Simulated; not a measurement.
## KF (Fm-3m): Bi_F, q = 0

Wanted: the geometry of Bi_F at charge 0 in KF (Fm-3m), and the states that it brings. We take a cell of 54 host atoms with 1 F taken out and 1 Bi put in.

Main program and level: unnamed code; plane-wave PAW DFT, PBEsol; relaxation and single points of a defect supercell.

Most raw output is cut from this account.

### Step 1. The structure

The cell holds 54 atoms: 27 K, 26 F and 1 Bi. Cell: a = 11.262 Å, b = 11.262 Å, c = 11.262 Å, α = 60.0°, β = 60.0°, γ = 60.0°. It derives from KF (space group Fm-3m). Nearest the centre at fractional (0.500, 0.500, 0.500): Bi28 at 0.00 Å, K29 at 2.65 Å, K35 at 2.65 Å, K51 at 2.65 Å, K47 at 2.65 Å, K45 at 2.65 Å, K33 at 2.65 Å, F12 at 3.75 Å.

Screening for the image-charge correction: ε∞ = 2.02, ε0 = 6.21, from a response run on this crystal (DFPT, PBEsol) at that run's own cell.

The cell's shortest repeat is 11.3 Å.

### Step 2. Relaxing the atoms, PBEsol

Random displacements of about 0.05 Å break the site symmetry at the start, so that the relaxation can reach a distorted minimum if there is one. Forces are taken at one point at (¼, ¼, ¼).

A first try with fixed occupations did not converge (100 cycles in all, 53 s). This run has a Fermi–Dirac width of 0.01 eV.

Contents of q0.relax_smeared/input.yaml:

```yaml
crystal:
  lattice:
    - [0.0, 7.9632402, 7.9632402]
    - [7.9632402, 0.0, 7.9632402]
    - [7.9632402, 7.9632402, 0.0]
  atoms:
    - { symbol: K, position: [0.0, 0.0, 0.0] }
    - { symbol: F, position: [0.16666667, 0.16666667, 0.16666667] }
    - { symbol: K, position: [0.0, 0.0, 0.33333333] }
    - { symbol: F, position: [0.16666667, 0.16666667, 0.5] }
    - { symbol: K, position: [0.0, 0.0, 0.66666667] }
    - { symbol: F, position: [0.16666667, 0.16666667, 0.83333333] }
    - { symbol: K, position: [0.0, 0.33333333, 0.0] }
    - { symbol: F, position: [0.16666667, 0.5, 0.16666667] }
    - { symbol: K, position: [0.0, 0.33333333, 0.33333333] }
    - { symbol: F, position: [0.16666667, 0.5, 0.5] }
    - { symbol: K, position: [0.0, 0.33333333, 0.66666667] }
    - { symbol: F, position: [0.16666667, 0.5, 0.83333333] }
    - { symbol: K, position: [0.0, 0.66666667, 0.0] }
    - { symbol: F, position: [0.16666667, 0.83333333, 0.16666667] }
    - { symbol: K, position: [0.0, 0.66666667, 0.33333333] }
    - { symbol: F, position: [0.16666667, 0.83333333, 0.5] }
    - { symbol: K, position: [0.0, 0.66666667, 0.66666667] }
    - { symbol: F, position: [0.16666667, 0.83333333, 0.83333333] }
    - { symbol: K, position: [0.33333333, 0.0, 0.0] }
    - { symbol: F, position: [0.5, 0.16666667, 0.16666667] }
    - { symbol: K, position: [0.33333333, 0.0, 0.33333333] }
    - { symbol: F, position: [0.5, 0.16666667, 0.5] }
    - { symbol: K, position: [0.33333333, 0.0, 0.66666667] }
    - { symbol: F, position: [0.5, 0.16666667, 0.83333333] }
    - { symbol: K, position: [0.33333333, 0.33333333, 0.0] }
    - { symbol: F, position: [0.5, 0.5, 0.16666667] }
    - { symbol: K, position: [0.33333333, 0.33333333, 0.33333333] }
    - { symbol: Bi, position: [0.5, 0.5, 0.5] }
    - { symbol: K, position: [0.33333333, 0.33333333, 0.66666667] }
    - { symbol: F, position: [0.5, 0.5, 0.83333333] }
    - { symbol: K, position: [0.33333333, 0.66666667, 0.0] }
    - { symbol: F, position: [0.5, 0.83333333, 0.16666667] }
    - { symbol: K, position: [0.33333333, 0.66666667, 0.33333333] }
    - { symbol: F, position: [0.5, 0.83333333, 0.5] }
    - { symbol: K, position: [0.33333333, 0.66666667, 0.66666667] }
    - { symbol: F, position: [0.5, 0.83333333, 0.83333333] }
    - { symbol: K, position: [0.66666667, 0.0, 0.0] }
    - { symbol: F, position: [0.83333333, 0.16666667, 0.16666667] }
    - { symbol: K, position: [0.66666667, 0.0, 0.33333333] }
    - { symbol: F, position: [0.83333333, 0.16666667, 0.5] }
    - { symbol: K, position: [0.66666667, 0.0, 0.66666667] }
    - { symbol: F, position: [0.83333333, 0.16666667, 0.83333333] }
    - { symbol: K, position: [0.66666667, 0.33333333, 0.0] }
    - { symbol: F, position: [0.83333333, 0.5, 0.16666667] }
    - { symbol: K, position: [0.66666667, 0.33333333, 0.33333333] }
    - { symbol: F, position: [0.83333333, 0.5, 0.5] }
    - { symbol: K, position: [0.66666667, 0.33333333, 0.66666667] }
    - { symbol: F, position: [0.83333333, 0.5, 0.83333333] }
    - { symbol: K, position: [0.66666667, 0.66666667, 0.0] }
    - { symbol: F, position: [0.83333333, 0.83333333, 0.16666667] }
    - { symbol: K, position: [0.66666667, 0.66666667, 0.33333333] }
    - { symbol: F, position: [0.83333333, 0.83333333, 0.5] }
    - { symbol: K, position: [0.66666667, 0.66666667, 0.66666667] }
    - { symbol: F, position: [0.83333333, 0.83333333, 0.83333333] }
  host:
    repeats: [3, 3, 3]
    atoms:
      - { symbol: K, position: [0.0, 0.0, 0.0] }
      - { symbol: F, position: [0.5, 0.5, 0.5] }
basis:
  ecutwfc: 420
  xc_grid: 2
hamiltonian:
  xc: pbesol
  pseudopotentials: { kind: paw, paw: { folder: soft_1 }, xc_functional: pbe }
kpoints:
  mp_grid: { grid: [1, 1, 1], shift: [0.25, 0.25, 0.25] }
scf:
  occupations: { method: fermi_dirac, width: 0.01 }
  max_iter: 100
output:
  forces: true
  charged_corrections:
    epsilon: 2.02
    static_epsilon: 6.21
    defect_position: [0.5, 0.5, 0.5]
relax:
  f_tol: 0.02
  max_steps: 80
  random_displacement: { amplitude: 0.05, seed: 1371 }
checkpoint:
  write: "../q0.relax_smeared.run"
  compress: false
  write_wavefunctions: true
  write_every: 100000
```

On the command line:

```sh
dft run input.yaml --threads 4 --pin off --max-ram 7536MiB --backend cpu --events-out ev --progress --plain --runs-dir out
```

Elapsed: 2.3 min, on 4 threads of Intel Xeon Platinum 8488C (Sapphire Rapids), shared host; peak memory 1.9 GiB.

The steps of the relaxation:

| step | energy less that of the first step (eV) | largest force component (eV/Å) |
| --- | --- | --- |
| 1 | 0.0000 | 3.8014 |
| 2 | -2.6603 | 1.4148 |
| 3 | -3.7283 | 0.2151 |
| 4 | -3.7572 | 0.0232 |
| 5 | -3.7576 | 0.0023 |

The atoms that moved most (Å, from the sites as typed, ahead of the random displacement, the mean shift of all atoms taken out):

| atom | dx | dy | dz | length |
| --- | --- | --- | --- | --- |
| K33 | 0.000 | -0.401 | 0.000 | 0.401 |
| K45 | -0.400 | 0.001 | 0.001 | 0.400 |
| K29 | 0.000 | 0.001 | -0.400 | 0.400 |
| K51 | 0.001 | 0.001 | 0.399 | 0.399 |
| K35 | 0.398 | 0.001 | 0.000 | 0.398 |
| K47 | 0.000 | 0.398 | 0.001 | 0.398 |
| F14 | 0.000 | -0.145 | 0.000 | 0.145 |
| F38 | -0.144 | 0.000 | 0.000 | 0.144 |

The largest force component ends at 0.0023 eV/Å, within the tolerance of 0.02 eV/Å. The energy fell by 3.76 eV, counted from the randomly displaced start.

Neighbours of Bi28 at the end:

| atom | distance (Å) |
| --- | --- |
| K33 | 3.053 |
| K45 | 3.053 |
| K29 | 3.054 |
| K51 | 3.054 |
| K35 | 3.054 |
| K47 | 3.055 |
| F32 | 3.823 |
| F44 | 3.824 |
| F16 | 3.824 |
| F26 | 3.824 |
| F12 | 3.825 |
| F40 | 3.825 |
| F10 | 3.825 |
| F24 | 3.825 |
| F22 | 3.825 |
| F34 | 3.828 |

### Step 3. Single point on the relaxed structure

The relaxed structure is kept and the sampling changed to a 2×2×2 shifted mesh. This run also reports how far each state near the gap is spread.

The sampling is now a 2×2×2 shifted mesh.

Contents of q0.point/input.yaml:

```yaml
crystal:
  checkpoint: "../q0.relax_smeared.run"
  host: checkpoint
basis:
  ecutwfc: 420
  xc_grid: 2
hamiltonian:
  xc: pbesol
  pseudopotentials: { kind: paw, paw: { folder: soft_1 }, xc_functional: pbe }
kpoints:
  mp_grid: { grid: [2, 2, 2], shift: [0.5, 0.5, 0.5] }
scf:
  occupations: { method: fermi_dirac, width: 0.01 }
  max_iter: 100
output:
  forces: true
  eigenvalues: true
  charged_corrections:
    epsilon: 2.02
    static_epsilon: 6.21
    defect_position: [0.5, 0.5, 0.5]
  eigenstates: { localisation: true }
  populations: true
  band_densities: [{ bands: [v1, v1] }, { bands: [c1, c1] }]
  write_density: true
  write_potential: true
  volumetric_format: npy
  elf: true
checkpoint:
  read: "../q0.relax_smeared.run"
  write: "../q0.point.run"
  compress: false
  write_wavefunctions: false
  write_every: 100000
```

Wall time 2.1 min (4 threads); peak memory 4.9 GiB; 7.4 min of CPU time.

Under PBEsol at a 2×2×2 shifted mesh the largest force component on this structure is 0.01 eV/Å.

From eigenstates.tsv, first k-point; energies on the run's zero. The participation number counts the atoms that a state is spread over, of 54; bands count from 0.

| spin | band | energy (eV) | occupation | participation | largest share on | share |
| --- | --- | --- | --- | --- | --- | --- |
| both | 215 | 1.796 | 2.00 | 19.3 | F4 | 0.07 |
| both | 216 | 1.827 | 2.00 | 18.5 | F54 | 0.07 |
| both | 217 | 1.827 | 2.00 | 18.5 | F54 | 0.07 |
| both | 218 | 5.360 | 1.48 | 2.4 | Bi28 | 0.64 |
| both | 219 | 5.372 | 0.91 | 2.4 | Bi28 | 0.64 |
| both | 220 | 5.372 | 0.91 | 2.4 | Bi28 | 0.64 |
| both | 221 | 8.315 | 0.00 | 53.1 | F2 | 0.02 |
| both | 222 | 9.643 | 0.00 | 51.6 | F2 | 0.02 |
| both | 223 | 10.124 | 0.00 | 42.5 | Bi28 | 0.04 |
| both | 224 | 10.124 | 0.00 | 42.5 | Bi28 | 0.04 |
| both | 225 | 10.135 | 0.00 | 35.2 | Bi28 | 0.07 |

Löwdin populations of the atoms near the centre, and their excess over far atoms of the same element, which can also hold differences between inequivalent host sites (the log counts sites from 0):

| atom | distance from the centre (Å) | electrons | excess |
| --- | --- | --- | --- |
| Bi28 | 0.01 | 15.617 | - |
| K51 | 3.04 | 8.162 | 0.020 |
| K35 | 3.05 | 8.162 | 0.020 |
| K33 | 3.05 | 8.162 | 0.020 |
| K47 | 3.05 | 8.162 | 0.020 |
| K45 | 3.06 | 8.162 | 0.020 |
| K29 | 3.07 | 8.162 | 0.020 |
| F32 | 3.82 | 7.770 | -0.004 |

ELF in the ac plane at fractional y = 0.500, through the centre, with atoms of F and Bi within 0.45 Å of it. It is the smooth field of the valence electrons, not physical close to the nuclei.

Ten even steps from '0' (0.01) to '9' (0.80), each cell a mean:
```
00121000000001210000000011000000
02677620000036875200000467630000
03799984000038999830001599996100
01698799400027987983000489789620
00279999710003799996100159989840
00015898610000258985100004799840
00000233200000001332000000134420
00000000001244421000000000000000
00111000013666666410000011100000
02577520014665555652000367641000
03799973004664323566300489997200
02798798302565211246620289889720
00379899610366421135651048989950
00026899620036654345652003799851
00000244310002566556652000134420
00000000000000135666531000000000
00111000000001100122210001000000
01577520000025653100000256530000
02799984100038999620000489996200
01699799500028988972000389889720
00279899720004898995100159989950
00015899720000379996100004899851
00000244310000014553100000145530
00000000000000000000000000000000
```
Columns run along a (11.3 Å), rows up along c (11.3 Å). Atoms in or near the plane, at fractional coordinates: F at (0.17, 0.17), F at (0.16, 0.50), F at (0.16, 0.84), F at (0.50, 0.16), Bi at (0.50, 0.50), F at (0.50, 0.84), F at (0.84, 0.16), F at (0.84, 0.50), F at (0.83, 0.83).

Valence density in the ac plane at fractional y = 0.500, through the centre, with atoms of F and Bi within 0.45 Å of it. It is the smooth field of the valence electrons, not physical close to the nuclei.

Values in units of 1e0 e/Å³, 13 rows by 16 columns, each cell a mean:
```
0.1 0.2 0.2 0.0 0.0 0.0 0.1 0.2 0.1 0.0 0.0 0.1 0.2 0.1 0.0 0.0
0.1 1.1 5.7 1.4 0.1 0.0 0.3 4.1 3.7 0.2 0.0 0.1 2.0 4.6 0.5 0.0
0.0 0.3 4.0 2.8 0.2 0.0 0.1 1.8 4.8 0.6 0.1 0.0 0.9 5.7 1.8 0.1
0.0 0.0 0.1 0.2 0.1 0.0 0.0 0.1 0.2 0.1 0.0 0.0 0.0 0.2 0.2 0.1
0.0 0.1 0.0 0.0 0.0 0.1 0.2 0.2 0.1 0.0 0.0 0.0 0.1 0.0 0.0 0.0
0.1 0.8 2.0 0.3 0.0 0.1 0.8 2.8 1.6 0.2 0.0 0.1 1.0 1.8 0.2 0.0
0.0 0.8 7.5 3.2 0.1 0.1 0.5 4.3 6.0 1.3 0.1 0.1 1.3 8.0 2.3 0.1
0.0 0.1 0.5 0.8 0.1 0.0 0.1 0.6 1.7 0.9 0.2 0.0 0.1 0.6 0.7 0.1
0.0 0.0 0.0 0.0 0.0 0.0 0.0 0.1 0.1 0.1 0.1 0.0 0.0 0.0 0.0 0.0
0.1 0.3 0.5 0.1 0.0 0.0 0.2 0.4 0.2 0.0 0.0 0.1 0.3 0.3 0.1 0.0
0.0 0.8 7.2 3.0 0.1 0.0 0.3 4.7 5.1 0.3 0.0 0.1 1.8 7.2 1.3 0.1
0.0 0.1 1.6 2.1 0.2 0.0 0.1 1.0 3.4 0.6 0.1 0.0 0.3 2.9 1.7 0.1
0.0 0.0 0.0 0.1 0.1 0.0 0.0 0.0 0.1 0.1 0.0 0.0 0.0 0.1 0.1 0.1
```
Columns run along a (11.3 Å), rows up along c (11.3 Å). Atoms in or near the plane, at fractional coordinates: F at (0.17, 0.17), F at (0.16, 0.50), F at (0.16, 0.84), F at (0.50, 0.16), Bi at (0.50, 0.50), F at (0.50, 0.84), F at (0.84, 0.16), F at (0.84, 0.50), F at (0.83, 0.83).

Electrostatic potential energy in the ac plane at fractional y = 0.500, through the centre, with atoms of F and Bi within 0.45 Å of it. With pseudopotentials it is smooth inside the atoms' cores, unlike the true potential.

Values in eV, 13 rows by 16 columns, each cell a mean:
```
  8   9   8   8   7   8   9   8   8   7   7   8   9   8   8   7
  8  -1 -25  -1   8   8   8 -21 -14   8   8   9  -8 -18   6   8
  8   7 -15 -13   9   8   9  -3 -22   4   8   8   3 -24  -6   9
  7   7   8   9  10   9   8   9   9   9   8   7   8   9   9   8
  8   8   8   8   9   8   5   4   7   8   8   8   8   8   8   7
  8   3  -6   7   9   7 -11 -31 -18   4   8   9   1  -5   8   8
  8   3 -31 -15   9   8  -4 -35 -39 -18   7   9  -1 -33 -10   9
  7   8   5   3   9   9   7  -4 -21 -13   5   8   9   5   4   9
  8   8   8   8   8   8   8   9   7   6   8   9   8   8   8   8
  8   8   5   8   7   8   9   7   9   9   8   9   8   7   8   7
  8   2 -32 -11   9   8   8 -24 -21   8   8   9  -6 -30  -1   8
  8   8  -3  -8   9   8   8   1 -15   5   8   7   7 -11  -5   9
  8   7   8   8   8   8   7   8   9   9   8   7   7   8   9   8
```
Columns run along a (11.3 Å; values clipped at the 3rd and 97th percentile), rows up along c (11.3 Å). Atoms in or near the plane, at fractional coordinates: F at (0.17, 0.17), F at (0.16, 0.50), F at (0.16, 0.84), F at (0.50, 0.16), Bi at (0.50, 0.50), F at (0.50, 0.84), F at (0.84, 0.16), F at (0.84, 0.50), F at (0.83, 0.83).

### Step 4. A variation

A result that moves with a numerical setting isn't converged in it, so settings are changed against the first run's last step.

Contents of q0.try0/input.yaml:

```yaml
crystal:
  lattice:
    - [0.0, 7.9632402, 7.9632402]
    - [7.9632402, 0.0, 7.9632402]
    - [7.9632402, 7.9632402, 0.0]
  atoms:
    - { symbol: K, position: [-0.00059458, -0.00080292, 0.00065888] }
    - { symbol: F, position: [0.16541791, 0.16519602, 0.16677709] }
[... 13 atom lines left out ...]
    - { symbol: F, position: [0.15985825, 0.83876888, 0.50076064] }
[... 11 atom lines left out ...]
    - { symbol: Bi, position: [0.49935806, 0.49919987, 0.50055279] }
    - { symbol: K, position: [0.30768406, 0.30741765, 0.69258482] }
[... 2 atom lines left out ...]
    - { symbol: F, position: [0.49938867, 0.83880374, 0.1612174] }
    - { symbol: K, position: [0.30757894, 0.69106306, 0.30894052] }
    - { symbol: F, position: [0.49938777, 0.83900505, 0.50073532] }
    - { symbol: K, position: [0.30780199, 0.6908103, 0.69248863] }
[... 8 atom lines left out ...]
    - { symbol: F, position: [0.83903961, 0.49919419, 0.16120712] }
    - { symbol: K, position: [0.69136717, 0.30741954, 0.30889758] }
    - { symbol: F, position: [0.83924076, 0.49915693, 0.50071512] }
    - { symbol: K, position: [0.69112468, 0.30758086, 0.69237122] }
[... 3 atom lines left out ...]
    - { symbol: K, position: [0.69115417, 0.69091605, 0.30913576] }
[... 2 atom lines left out ...]
    - { symbol: F, position: [0.83341081, 0.83319791, 0.83472617] }
  host:
    repeats: [3, 3, 3]
    atoms:
      - { symbol: K, position: [0.0, 0.0, 0.0] }
      - { symbol: F, position: [0.5, 0.5, 0.5] }
basis:
  ecutwfc: "250 eV"
  xc_grid: 2
  ecutrho_ratio: 9
hamiltonian:
  xc: pbesol
  pseudopotentials: { kind: paw, paw: { folder: soft_1 }, xc_functional: pbe }
kpoints:
  mp_grid: { grid: [1, 1, 1], shift: [0.25, 0.25, 0.25] }
scf:
  occupations: { method: fermi_dirac, width: 0.01 }
  mixing: { preconditioner: local_kerker }
  max_iter: 100
output:
  forces: true
  eigenvalues: true
  charged_corrections:
    epsilon: 2.02
    static_epsilon: 6.21
    defect_position: [0.5, 0.5, 0.5]
```

It took 17 s on 4 threads; peak memory 1.5 GiB; 61 s of CPU time.

The run converged with other settings, drawn as a test and not checked for convergence; the results below rest on the first set.

What was changed: scf.mixing.preconditioner = "local_kerker", basis.ecutwfc = "250 eV" (was 420) and basis.ecutrho_ratio = 9.

From the caveats of place-levels on the PBEsol run of this state at a 2×2×2 shifted mesh, each cut to its opening words:

- charge 0: its alignment with the host at atomic sites is doubtful: the cell is too small to show whether the defect's potential has decayed: take a larger one

### Step 5. Results

```json
{"charge": "0", "total moment": "none, the run has no spin polarisation", "energy over the lowest state of this charge, uncorrected": "0.51 eV", "energy gained in the first finished relaxation of this state as set up": "3.76 eV, from the randomly displaced start", "largest displacement from the ideal sites": "0.40 Å", "neighbours of Bi28": "K 3.05, K 3.05, K 3.05, K 3.05, K 3.05, K 3.05 Å", "move of Bi28 off its site": "0.00 Å", "states at the filling edge": "filled in part"}
```

In words: At charge 0 the cell relaxes by 3.76 eV from its start (a figure that depends in part on that start) in its first finished relaxation; after the last one (PBEsol) atoms stand up to 0.40 Å from the ideal sites. place-levels (PBEsol) holds charge 0 at 2 μB (lowest) and 0 μB (0.51 eV over the lowest), and puts (0/−1) at 4.70 eV above the valence top, with a gap of 6.15 eV. Another run of this charge, with another spin or start, lies 0.51 eV lower under PBEsol at a 2×2×2 shifted mesh, so this is not the ground state. The energy fell by 3.758 eV from the randomly displaced start; against the sites as typed, K33 ends farthest off, by 0.40 Å, once the mean shift is taken out. Under PBEsol at a 2×2×2 shifted mesh, some levels at the filling edge are filled in part, under a smearing of 0.01 eV. Fixed occupations did not converge here, and a width of 0.01 eV did. What this leaves open: PBEsol makes the gap too small and tends to spread out bound carriers; spin–orbit coupling, which can matter with heavy atoms, is left out.

[Logs are printed without paths, hosts, clocks, repeated set-up lines and the standing remarks that a program may print on its own settings, such as how far it seeks lower states.]

[Hosts, paths, dates, database ids (printed as entryN), source tags and the programs' standing remarks are cut or masked in the printed files.]

[A defect's name tells the site on which it was built; relaxed atoms can leave that site.]

[For some hosts the program warned that the k-mesh of the response run may be too coarse for force constants and the static dielectric constant; such warnings are not shown here.]
